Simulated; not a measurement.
# The vacancy V_Mg in MgSc2S4 (Fd-3m) at charge −2, part 2 of 2

How does the lattice of MgSc2S4 (Fd-3m) respond to V_Mg at charge −2, and which states lie at the filling edge? The model is a cell of 56 host atoms with 1 Mg taken out.

Plane-wave PAW DFT, PBEsol and LDA; relaxation and single points of a defect supercell at fixed charge in a uniform background.

So far: Starting point; Relaxation, PBEsol.

### Step 3. Levels and charges at this geometry

Level of this step: plane-wave PAW DFT, PBEsol; single point of a charged defect supercell on the structure relaxed with PBEsol.

Defect states can disperse in a cell of this size, so the energy is taken again at a 2×2×2 shifted mesh, on the relaxed structure. This run also reports how far each state near the gap is spread.

The sampling is now a 2×2×2 shifted mesh.

Contents of qm2.point/input.yaml:

```yaml
crystal:
  checkpoint: "../qm2.relax.run"
  host: checkpoint
total_charge: -2
basis:
  ecutwfc: 420
  xc_grid: 2
hamiltonian:
  xc: pbesol
kpoints:
  mp_grid: { grid: [2, 2, 2], shift: [0.5, 0.5, 0.5] }
scf:
  occupations: { method: fermi_dirac, width: 0.01 }
  max_iter: 80
output:
  forces: true
  eigenvalues: true
  charged_corrections:
    epsilon: 6.61
    static_epsilon: 15.67
    defect_position: [0.25, 0.75, 0.75]
  eigenstates: { localisation: true }
  populations: true
checkpoint:
  read: "../qm2.relax.run"
  write: "../qm2.point.run"
  compress: false
  write_wavefunctions: false
  write_every: 100000
```

Run with:

```
$ dft run input.yaml --threads 4 --pin off --max-ram 14131MiB --backend cpu --events-out ev --progress --plain --runs-dir out
```

Numbers of over 12 decimals in the logs are rounded to 6 here.

Output:

```text
[...]
crystal.checkpoint: the structure is that of <dir>, a `relax` run, at its step 4: its result, under pbesol at a charge of -2 e; 55 atoms read, 0 with a starting moment; crystal.structure_sha256 for this input is
[...]
Crystal: 55 atoms, lattice volume = 1184.527 Å³
Basis set: ecut = 420 eV, 23031 PW (Γ), exchange–correlation on 144×144×144 points (8 copies of the dense FFT grid, shifted against one another)
Bands: 275, of which v1, the nominal top of the filled ones, is band 220 counted from 1 (219 counted from 0)
Symmetry: 1 space group operations
[...]
k-points: 4 of 8 (time reversal used)
[...]
SCF iter   7: F=-75568.481134 eV  HF=-75568.481134 eV  |F-HF|=6.00e-9  |Δ(HF+E_count)|=   3.04e-8  Δρ=1.11e-6  dr2=2.78e-8  ethr=2.27e-11  ⟨swp⟩=4.0  Hψ=2978  notcnv=0
SCF 1 converged in 7 iterations: F = -75568.481134 eV  dr2 = 2.78e-8
[...]
SCF converged after 7 iterations
Free energy (F): -75568.481134 eV
[...]
Internal energy: -75568.481134 eV  (E = F + TS)
E sigma→0 (E₀):  -75568.481134 eV
Fermi energy:    6.638366 eV
[...]
--- Forces (eV/Å), atoms counted from 1 ---
  atom   1  Mg    -0.01124518     0.01465839     0.01271686
  atom   2  Mg    -0.00458959    -0.00989497    -0.00793402
  [... 9 atoms left out ...]
  atom  12  Sc    -0.00696644    -0.00829409     0.01188245
  [... 2 atoms left out ...]
  atom  15  Sc    -0.00558715    -0.00474513     0.00671525
  atom  16  Sc    -0.00259957     0.01655490    -0.00113034
  atom  17  Sc    -0.00598153    -0.00642489    -0.00122406
  [... 1 atom left out ...]
  atom  19  Sc    -0.00062583     0.00710068     0.00992059
  [... 1 atom left out ...]
  atom  21  Sc     0.00173152    -0.00123226    -0.00144051
  [... 3 atoms left out ...]
  atom  25  S      0.00015181     0.00055211     0.00362395
  [... 11 atoms left out ...]
  atom  37  S      0.00430227     0.00521203     0.00302893
  [... 3 atoms left out ...]
  atom  41  S     -0.00164751    -0.00551813    -0.00164438
  [... 11 atoms left out ...]
  atom  53  S      0.00573603    -0.00007597    -0.00603975
  [... 2 atoms left out ...]
  max |Σ_I F_I| component: 3.10e-5 eV/Å
--- Charged-cell corrections in eV (Makov–Payne, q = -2.000 e, ε = 6.610 of the electrons, 15.670 with the ions) ---
[...]
E_corr1          = +1.168343  (monopole, q²α_M/2εL)
  F Makov-Payne    = n/a  (the rows are of the electrons' constant alone; dft place-levels tells what screens the charge)
[...]
--- Band table (eV) ---
[...]
[... further k-points left out ...]
--- Löwdin populations: 55 sites ---
  site symbol       q [e]
     0     Mg      8.5650
     1     Mg      8.5649
  [... 9 atoms left out ...]
    11     Sc     10.2131
  [... 2 atoms left out ...]
    14     Sc     10.2129
    15     Sc     10.2125
    16     Sc     10.2132
  [... 1 atom left out ...]
    18     Sc     10.2129
  [... 1 atom left out ...]
    20     Sc     10.2133
  [... 3 atoms left out ...]
    24      S      6.4920
  [... 11 atoms left out ...]
    36      S      6.4926
  [... 3 atoms left out ...]
    40      S      6.4920
  [... 11 atoms left out ...]
    52      S      6.4927
  [... 2 atoms left out ...]
  spilling = 0.005105 (of n_electrons = 440.000000)
```

The job ended after 84 s (4 threads of Arm Neoverse V2, shared host; peak memory 5.4 GiB).

Under PBEsol at a 2×2×2 shifted mesh the largest force component on this structure is 0.02 eV/Å.

States next to the filling edge at the first k-point, on the run's own zero (eigenstates.tsv). The participation number counts the atoms that a state is spread over, of 55; bands count from 0.

| spin | band | energy (eV) | occupation | participation | largest share on | share |
| --- | --- | --- | --- | --- | --- | --- |
| both | 214 | 5.202 | 2.00 | 7.9 | S41 | 0.32 |
| both | 215 | 5.283 | 2.00 | 33.4 | S40 | 0.05 |
| both | 216 | 5.409 | 2.00 | 26.7 | S25 | 0.09 |
| both | 217 | 5.410 | 2.00 | 26.6 | S41 | 0.08 |
| both | 218 | 5.651 | 2.00 | 35.3 | S25 | 0.06 |
| both | 219 | 5.651 | 2.00 | 35.2 | S53 | 0.06 |
| both | 220 | 7.619 | 0.00 | 26.3 | Sc10 | 0.08 |
| both | 221 | 7.695 | 0.00 | 26.6 | Sc18 | 0.08 |
| both | 222 | 7.696 | 0.00 | 26.6 | Sc22 | 0.08 |
| both | 223 | 7.930 | 0.00 | 30.6 | Sc10 | 0.05 |
| both | 224 | 7.932 | 0.00 | 28.4 | Sc23 | 0.07 |

Under PBEsol at the first k-point of a 2×2×2 shifted mesh, the highest filled state is spread over 35 of 55 atoms, and the lowest empty one, 1.97 eV above it, is spread over 26 of 55 atoms.

Löwdin populations of the atoms near the centre, and their excess over far atoms of the same element, which can also hold differences between inequivalent host sites (the log counts sites from 0):

| atom | distance from the centre (Å) | electrons | excess |
| --- | --- | --- | --- |
| S53 | 2.44 | 6.493 | -0.232 |
| S41 | 2.44 | 6.492 | -0.232 |
| S25 | 2.45 | 6.492 | -0.232 |
| S37 | 2.45 | 6.493 | -0.232 |
| Sc15 | 4.31 | 10.213 | 0.011 |
| Sc16 | 4.31 | 10.212 | 0.011 |
| Sc21 | 4.31 | 10.213 | 0.012 |
| Sc17 | 4.31 | 10.213 | 0.012 |

### Step 4. Single point, LDA

LDA on the same structure is run to see how far the result rests on the functional, though not on the errors that semilocal functionals share; the sampling changes too, to one point at (¼, ¼, ¼), so differences hold both changes. This run also reports how far each state near the gap is spread.

The sampling is now one point at (¼, ¼, ¼).

qm2.lda/input.yaml, as its differences from qm2.point/input.yaml of step 3:

```diff
@@ -8,5 +8,5 @@
 hamiltonian:
-  xc: pbesol
+  xc: lda
 kpoints:
-  mp_grid: { grid: [2, 2, 2], shift: [0.5, 0.5, 0.5] }
+  mp_grid: { grid: [1, 1, 1], shift: [0.25, 0.25, 0.25] }
 scf:
@@ -24,4 +24,3 @@
 checkpoint:
-  read: "../qm2.relax.run"
-  write: "../qm2.point.run"
+  write: "../qm2.lda.run"
   compress: false
```

Output:

```text
[...]
Crystal: 55 atoms, lattice volume = 1184.527 Å³
Basis set: ecut = 420 eV, 23031 PW (Γ), exchange–correlation on 144×144×144 points (8 copies of the dense FFT grid, shifted against one another)
Bands: 275, of which v1, the nominal top of the filled ones, is band 220 counted from 1 (219 counted from 0)
Symmetry: 1 space group operations
[...]
k-points: 1
[...]
SCF iter   1: F=—  HF=-74647.746064 eV  |F-HF|=—  |Δ(HF+E_count)|=         —  Δρ=1.03e-2  dr2=1.07e0  ethr=1.77e-3  ⟨swp⟩=6.0  Hψ=1006  notcnv=0  defer=6
[...]
SCF iter   9: F=-74647.313677 eV  HF=-74647.313677 eV  |F-HF|=9.39e-9  |Δ(HF+E_count)|=   1.79e-7  Δρ=1.30e-6  dr2=3.38e-8  ethr=2.27e-11  ⟨swp⟩=12.0  Hψ=1319  notcnv=0
SCF 1 converged in 9 iterations: F = -74647.313677 eV  dr2 = 3.38e-8
[...]
SCF converged after 9 iterations
Free energy (F): -74647.313677 eV
[...]
[... 11 atoms left out ...]
  atom  37  S     -0.10592045    -0.10532958     0.10911282
  [... 3 atoms left out ...]
  atom  41  S      0.11629942     0.11340480     0.11689855
  [... 11 atoms left out ...]
  atom  53  S     -0.10441251     0.10628038    -0.11607570
  [... 2 atoms left out ...]
  max |Σ_I F_I| component: 4.21e-6 eV/Å
[...]
E_corr1          = +1.168343  (monopole, q²α_M/2εL)
[...]
--- Band table (eV) ---
[...]
--- Löwdin populations: 55 sites ---
  site symbol       q [e]
     0     Mg      8.5764
     1     Mg      8.5755
  [... 9 atoms left out ...]
    11     Sc     10.2337
  [... 2 atoms left out ...]
    14     Sc     10.2335
    15     Sc     10.2334
    16     Sc     10.2339
  [... 1 atom left out ...]
    18     Sc     10.2335
  [... 1 atom left out ...]
    20     Sc     10.2340
  [... 3 atoms left out ...]
    24      S      6.4763
  [... 11 atoms left out ...]
    36      S      6.4769
  [... 3 atoms left out ...]
    40      S      6.4823
  [... 11 atoms left out ...]
    52      S      6.4770
  [... 2 atoms left out ...]
  spilling = 0.005128 (of n_electrons = 440.000000)
[key lines of the parts left out:]
Fermi energy:    6.444992 eV
```

It took 25 s on 4 threads; peak memory 1.8 GiB.

Under LDA at one point at (¼, ¼, ¼) the largest force component on this structure is 0.12 eV/Å, so it isn't at rest in these settings.

Under LDA at one point at (¼, ¼, ¼), the highest filled state is spread over 36 of 55 atoms, and the lowest empty one, 1.88 eV above it, is spread over 26 of 55 atoms.

### Step 5. A twin run

The first relaxation is repeated from undisplaced atoms, with a change in its input.

Contents of qm2.try0/input.yaml:

```yaml
crystal:
  lattice:
    - [10.58071308, 0.0, 0.0]
    - [0.0, 10.58071308, 0.0]
    - [0.0, 0.0, 10.58071308]
  atoms:
    - { symbol: Mg, position: [0.0, 0.0, 0.0] }
    - { symbol: Mg, position: [0.0, 0.5, 0.5] }
[... 8 atom lines left out ...]
    - { symbol: Sc, position: [0.625, 0.625, 0.625] }
    - { symbol: Sc, position: [0.375, 0.375, 0.625] }
[... 2 atom lines left out ...]
    - { symbol: Sc, position: [0.875, 0.875, 0.625] }
[... 1 atom line left out ...]
    - { symbol: Sc, position: [0.375, 0.625, 0.375] }
[... 1 atom line left out ...]
    - { symbol: Sc, position: [0.875, 0.625, 0.875] }
    - { symbol: Sc, position: [0.125, 0.375, 0.875] }
    - { symbol: Sc, position: [0.125, 0.875, 0.375] }
[... 1 atom line left out ...]
    - { symbol: Sc, position: [0.625, 0.875, 0.875] }
[... 1 atom line left out ...]
    - { symbol: S, position: [0.38308278, 0.61691722, 0.61691722] }
[... 11 atom lines left out ...]
    - { symbol: S, position: [0.11691722, 0.61691722, 0.88308278] }
[... 3 atom lines left out ...]
    - { symbol: S, position: [0.38308278, 0.88308278, 0.88308278] }
[... 11 atom lines left out ...]
    - { symbol: S, position: [0.11691722, 0.88308278, 0.61691722] }
[... 1 atom line left out ...]
    - { symbol: S, position: [0.61691722, 0.88308278, 0.11691722] }
  host:
    repeats: [1, 1, 1]
    atoms:
      - { symbol: Mg, position: [0.0, 0.0, 0.0] }
      - { symbol: Mg, position: [0.0, 0.5, 0.5] }
      # ... 54 more atoms of the perfect host
total_charge: -2
basis:
  ecutwfc: 420
  xc_grid: 2
hamiltonian:
  xc: pbesol
kpoints:
  mp_grid: { grid: [1, 1, 1], shift: [0.25, 0.25, 0.25] }
scf:
  occupations: { method: fermi_dirac, width: 0.01 }
  max_iter: 80
output:
  forces: true
  charged_corrections:
    epsilon: 6.61
    static_epsilon: 15.67
    defect_position: [0.25, 0.75, 0.75]
relax:
  f_tol: 0.02
  max_steps: 40
  escape_saddle: false
```

Output:

```text
[...]
Crystal: 55 atoms, lattice volume = 1184.527 Å³
Basis set: ecut = 420 eV, 23031 PW (Γ), exchange–correlation on 144×144×144 points (8 copies of the dense FFT grid, shifted against one another)
Bands: 275, of which v1, the nominal top of the filled ones, is band 220 counted from 1 (219 counted from 0)
Symmetry: 6 space group operations
k-points: 1
[...]
SCF iter   1: F=—  HF=-75568.525015 eV  |F-HF|=—  |Δ(HF+E_count)|=         —  Δρ=9.42e-3  dr2=1.36e0  ethr=1.77e-3  ⟨swp⟩=6.0  Hψ=1118  notcnv=0  defer=7
[...]
SCF iter   7: F=-75568.064812 eV  HF=-75568.064810 eV  |F-HF|=2.65e-6  |Δ(HF+E_count)|=   3.14e-5  Δρ=2.18e-5  dr2=9.47e-6  ethr=2.27e-9  ⟨swp⟩=3.0  Hψ=902  notcnv=0
SCF 1 converged in 7 iterations: F = -75568.064812 eV  dr2 = 9.47e-6
[...]
relax step   1: F+E_penalty+E_count = -75568.06481229 eV  Δ(F+E_penalty+E_count) = +0.000e0 eV  max|allowed force component| = 8.079e-1 eV/Å  Δτ_max = 0.0000 Å  (7 SCF iters, dr2 threshold 1.00e-5 eV, accepted)
[...]
relax step   2: F+E_penalty+E_count = -75568.39634585 eV  Δ(F+E_penalty+E_count) = -3.315e-1 eV  max|allowed force component| = 2.982e-1 eV/Å  Δτ_max = 0.0964 Å  (6 SCF iters, dr2 threshold 4.08e-5 eV, accepted)
[...]
relax step   5: F+E_penalty+E_count = -75568.48143402 eV  Δ(F+E_penalty+E_count) = -4.776e-4 eV  max|allowed force component| = 9.906e-3 eV/Å  Δτ_max = 0.0080 Å  (6 SCF iters, accepted)
NSCF: frozen V_eff on 1 k-points
[...]
SCF converged after 6 iterations
Free energy (F): -75568.481434 eV
[...]
Internal energy: -75568.481434 eV  (E = F + TS)
E sigma→0 (E₀):  -75568.481434 eV
Fermi energy:    6.639145 eV
[...]
--- Forces (eV/Å), atoms counted from 1 ---
  atom   1  Mg     0.00107125    -0.00399866    -0.00399866
  atom   2  Mg     0.00200303     0.00200303     0.00200303
  [... 5 atoms left out ...]
  atom   8  Sc     0.00437130    -0.00956767     0.00437130
  [... 3 atoms left out ...]
  atom  12  Sc    -0.00497602    -0.00092441    -0.00990620
  atom  13  Sc     0.00248395     0.00248395     0.00100152
  [... 1 atom left out ...]
  atom  15  Sc    -0.00092441    -0.00497602    -0.00990620
  [... 3 atoms left out ...]
  atom  19  Sc    -0.00092441    -0.00990620    -0.00497602
  atom  20  Sc    -0.00990620    -0.00092441    -0.00497602
  [... 4 atoms left out ...]
  atom  25  S      0.00001251    -0.00093811    -0.00093811
  [... 11 atoms left out ...]
  atom  37  S     -0.00093811    -0.00093811     0.00001251
  [... 3 atoms left out ...]
  atom  41  S     -0.00521001    -0.00521001    -0.00521001
  [... 11 atoms left out ...]
  atom  53  S     -0.00093811     0.00001251    -0.00093811
  [... 2 atoms left out ...]
  max |Σ_I F_I| component: 1.27e-5 eV/Å
--- Charged-cell corrections in eV (Makov–Payne, q = -2.000 e, ε = 15.670) ---
[...]
E_corr1          = +0.492836  (monopole, q²α_M/2εL)
[...]
--- Band table (eV) ---
[...]
--- Relaxed structure (5 steps of the walk, 5 accepted, 0 SCFs on fresh bases) ---
  F+E_penalty+E_count = -75568.48143402 eV   max|allowed force component| = 9.906e-3 eV/Å
  atoms:
    - { symbol: Mg, position: [0.002452, -0.002508, -0.002508] }
    - { symbol: Mg, position: [0.002399, 0.502399, 0.502399] }
[...]
- { symbol: Sc, position: [0.125400, 0.119573, 0.625400] }
[...]
- { symbol: Sc, position: [0.374765, 0.382157, 0.626009] }
    - { symbol: Sc, position: [0.373834, 0.873834, 0.117752] }
    [... 1 atom left out ...]
    - { symbol: Sc, position: [0.882157, 0.874765, 0.626009] }
[...]
- { symbol: Sc, position: [0.882157, 0.626009, 0.874765] }
    - { symbol: Sc, position: [0.126009, 0.382157, 0.874765] }
[...]
- { symbol: S, position: [0.384227, 0.616972, 0.616972] }
    [... 11 atoms left out ...]
    - { symbol: S, position: [0.116972, 0.616972, 0.884227] }
    [... 3 atoms left out ...]
    - { symbol: S, position: [0.383008, 0.883008, 0.883008] }
    [... 11 atoms left out ...]
    - { symbol: S, position: [0.116972, 0.884227, 0.616972] }
    [... 2 atoms left out ...]
```

The job ended after 62 s (4 threads; peak memory 1.9 GiB).

The change under test: symmetric start. Keys that steer the run, such as step limits, occupations and the start, can differ too, as the input shows.

Step by step:

| step | energy less that of the first step (eV) | largest force component (eV/Å) |
| --- | --- | --- |
| 1 | 0.0000 | 0.8078 |
| 2 | -0.3315 | 0.2982 |
| 3 | -0.4137 | 0.0406 |
| 4 | -0.4161 | 0.0252 |
| 5 | -0.4166 | 0.0099 |

Forces are held to the 6 operations that the run works with; a distortion that breaks them can't arise in this run.

The atoms that moved most (Å):

| atom | dx | dy | dz | length |
| --- | --- | --- | --- | --- |
| Sc23 | -0.077 | -0.012 | -0.012 | 0.079 |
| Sc16 | -0.012 | -0.077 | -0.012 | 0.079 |
| Sc13 | -0.012 | -0.012 | -0.077 | 0.079 |
| Sc15 | 0.076 | -0.002 | 0.011 | 0.077 |
| Sc19 | 0.076 | 0.011 | -0.002 | 0.077 |
| Sc17 | -0.002 | 0.011 | 0.076 | 0.077 |
| Sc12 | -0.002 | 0.076 | 0.011 | 0.077 |
| Sc20 | 0.011 | 0.076 | -0.002 | 0.077 |

With the change (symmetric start) the relaxation ends 0.001 eV below the first, level with it.

From the caveats of place-levels on the PBEsol run of this state at a 2×2×2 shifted mesh, each cut to its opening words:

- charge −2: it parts from the run at its places by a charge that spreads by about 4.1 Å along one vector (1.8 Å or more is wide), by its potential at epsilon 6.61, taken [...]
- charge −2: its displacements don't fall off away from the defect: farther atoms stand 0.011 Å off the host's places

The relaxation ends 7.6 meV an atom lower, with a largest force component of 0.0099 eV/Å.

### Step 6. Summary of results

| Property | Result |
| --- | --- |
| charge | −2 |
| total moment | none, the run has no spin polarisation |
| energy gained in the first finished relaxation of this state as set up | 0.71 eV, from the randomly displaced start |
| largest displacement from the ideal sites (PBEsol) | 0.08 Å |
| atoms nearest to the centre (PBEsol) | S 2.44, S 2.44, S 2.45, S 2.45, Sc 4.31, Sc 4.31, Sc 4.31, Sc 4.31, Sc 4.32, Sc 4.32, Sc 4.32, Sc 4.32, Sc 4.32, Sc 4.32 Å |
| highest filled state at the first k-point (PBEsol, 2×2×2 shifted mesh) | spread over 35 of 55 atoms |
| lowest empty state at the first k-point (PBEsol, 2×2×2 shifted mesh) | 1.97 eV above it, spread over 26 of 55 atoms |
| highest filled state at the first k-point (LDA, one point at (¼, ¼, ¼)) | spread over 36 of 55 atoms |
| lowest empty state at the first k-point (LDA, one point at (¼, ¼, ¼)) | 1.88 eV above it, spread over 26 of 55 atoms |

**Reading.** At charge −2 the cell relaxes by 0.71 eV from its start (a figure that depends in part on that start) in its first finished relaxation; after the last one (PBEsol) atoms stand up to 0.08 Å from the ideal sites; at the first k-point (PBEsol, 2×2×2 shifted mesh) the highest filled state is spread over 35 of 55 atoms and the lowest empty one lies 1.97 eV above it. place-levels (PBEsol) holds charge −2 at 0 μB, and puts (−1/−2) at 0.21 eV above the valence top, with a gap of 1.46 eV. The energy fell by 0.713 eV from the randomly displaced start; against the sites as typed, Sc12 ends farthest off, by 0.08 Å, once the mean shift is taken out. Against a neutral run at the same places, place-levels reads the difference in charge as wide (4.13 Å where it is widest against the cell, wide from 1.83 Å); the carrier so read can be that of either run. With the change (symmetric start) the relaxation ends 0.001 eV below the first, level with it. What this leaves open (PBEsol results): PBEsol makes the gap too small and tends to spread out bound carriers.

[Logs are printed without paths, hosts, clocks, repeated set-up lines and the standing remarks that a program may print on its own settings, such as how far it seeks lower states.]

[Hosts, paths, dates, database ids (printed as entryN), source tags and the programs' standing remarks are cut or masked in the printed files.]

[A defect's name tells the site on which it was built; relaxed atoms can leave that site.]

[For some hosts the program warned that the k-mesh of the response run may be too coarse for force constants and the static dielectric constant; such warnings are not shown here.]
